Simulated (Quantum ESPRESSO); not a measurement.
Records of electronic-structure calculations.

```cif
data_alas
_symmetry_space_group_name_H-M 'F-43m'
_symmetry_Int_Tables_number 216
_cell_length_a 5.6361
_cell_length_b 5.6361
_cell_length_c 5.6361
_cell_angle_alpha 90.000
_cell_angle_beta 90.000
_cell_angle_gamma 90.000
_cell_volume 179.04
loop_
_atom_site_label
_atom_site_type_symbol
_atom_site_symmetry_multiplicity
_atom_site_Wyckoff_symbol
_atom_site_fract_x
_atom_site_fract_y
_atom_site_fract_z
_atom_site_occupancy
Al1 Al 4 a 0.00000 0.00000 0.00000 1
As1 As 4 d 0.25000 0.25000 0.75000 1
_calc_subject 'AlAs (F-43m): modes at Γ and the response to a field'
_calc_method 'DFT LDA, scalar-relativistic, plane waves, GBRV ultrasoft pseudopotentials'
_calc_program 'Quantum ESPRESSO 7.5'
_calc_settings_of_one_run 'cutoff 40 Ry, 8×8×8 k-mesh, fixed occupations, response threshold 1.00e-18, field response on, q point (0, 0, 0)'
_calc_notes 'The field response is not converged in its k mesh. ε∞, the Born charges and what follows from them are probably not converged in the k mesh. Left out of this account: PBE with GBRV ultrasoft, since it is gradient-corrected and no frozen-mode check or second program bears its response out; PBEsol with GBRV ultrasoft, since it is gradient-corrected and no frozen-mode check or second program bears its response out. What is said of the levels holds for those shown. These are harmonic frequencies at zero temperature: anharmonic shifts and linewidths and thermal expansion are left out.'
_calc_space_group_after_relaxation 'F-43m'
_calc_volume_per_atom '22.4 Å³'
_calc_gap_on_the_k_mesh '1.31 eV'
_calc_highest_optical_zone_centre_mode_no_lo_to_term '360.1 cm⁻¹'
_calc_highest_mode_moved_by_the_lo_to_term_probably_not_converged_in_the_k_mesh '393.9 cm⁻¹'
_calc_mean_high_frequency_dielectric_constant_probably_not_converged_in_the_k_mesh '10.1'
_calc_largest_born_charge_in_size_third_of_the_trace_probably_not_converged_in_the_k_mesh '2.20 e'
_calc_mean_static_dielectric_constant_probably_not_converged_in_the_k_mesh '12.1'
_calc_imaginary_optical_modes_at_the_zone_centre_no_q_mesh_in_this_session 'none'
```

Wall times in the study that this comes from, which may hold more runs than are used here (LDA, AlAs, 2 atoms), on shared hosts:

| program | run | k-mesh | cutoff | hardware | runs | wall time |
| --- | --- | --- | --- | --- | --- | --- |
| Quantum ESPRESSO's pw.x | SCF | 6×6×6 | 40 Ry | 4 MPI ranks of Intel Xeon at 2.50GHz (Skylake/Cascade Lake) | 1 | 9.4 s |
| Quantum ESPRESSO's pw.x | cell relaxation | 8×8×8 | 48 Ry | 4 MPI ranks of Intel Xeon at 2.50GHz (Skylake/Cascade Lake) | 1 | 96 s |
| Quantum ESPRESSO's pw.x | SCF | 8×8×8 | 40 Ry | 4 MPI ranks of Intel Xeon at 2.50GHz (Skylake/Cascade Lake) | 1 | 21 s |
| Quantum ESPRESSO's ph.x | phonons by linear response | 8×8×8 | 40 Ry | 4 MPI ranks of Intel Xeon at 2.50GHz (Skylake/Cascade Lake) | 1 | 1.8 min |
| Quantum ESPRESSO's dynmat.x | zone-centre modes, IR and Raman | 8×8×8 | 40 Ry | 1 thread of Intel Xeon at 2.50GHz (Skylake/Cascade Lake) | 2 | 1.1 s each |

Each time is that of one step. Some steps read the files of earlier runs, which need not all be listed here.

[Host names and launcher messages were left out of these logs when they were recorded.]

[Logs are printed without paths, hosts, clocks, repeated set-up lines and the standing remarks that a program may print on its own settings, such as how far it seeks lower states.]

[Hosts, paths, dates, database ids (printed as entryN), source tags and the programs' standing remarks are cut or masked in the printed files.]
